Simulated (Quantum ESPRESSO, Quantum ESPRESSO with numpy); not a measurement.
# Calculated records

```
AgBr: band edges, effective masses and transport
1.0
     0.00000    2.79166    2.79166
     2.79166    0.00000    2.79166
     2.79166    2.79166    0.00000
Ag Br
1 1
Direct
  0.00000 0.00000 0.00000
  0.50000 0.50000 0.50000
# method: DFT LDA, scalar-relativistic, plane waves, PseudoDojo norm-conserving pseudopotentials
# program: Quantum ESPRESSO 7.5 and Quantum ESPRESSO with numpy post-processing
# settings of one run: cutoff 86 Ry, 10×10×10 k-mesh, fixed occupations, SCF threshold 1.00e-11 Ry
# cost: 6 runs, 3.1 min in all on 4 MPI ranks of Arm Neoverse V1, shared host (the runs of this entry)
# notes: The database entry behind the starting cell differs from later determinations by our own check (about 0.6 % short of the room-temperature cell). Semilocal functionals usually give gaps that are too small, and light masses that are too light along with them. Spin–orbit coupling is left out, which can shift and split bands of the heavier elements.
# gap: 0.380 eV, indirect
# valence-band maximum: L
# conduction-band minimum: Γ
# electron masses (mₑ): 0.174, 0.174, 0.174
# hole valleys: 4
# hole masses along [100], from the top branch down (mₑ): 3.66, 0.24
# hole masses along [111], from the top branch down (mₑ): 0.505, 0.319
# Seebeck coefficient at 300 K, n-type 1e19 cm⁻³ (x, y, z): -105, -105, -105 µV/K
# Seebeck coefficient at 300 K, p-type 1e19 cm⁻³ (x, y, z): 492, 492, 492 µV/K
```

[Launcher and loader lines and one remark on files are left out of these logs.]

[Logs are printed without paths, hosts, clocks, repeated set-up lines and the standing remarks that a program may print on its own settings, such as how far it seeks lower states.]

[Hosts, paths, dates, database ids (printed as entryN), source tags and the programs' standing remarks are cut or masked in the printed files.]
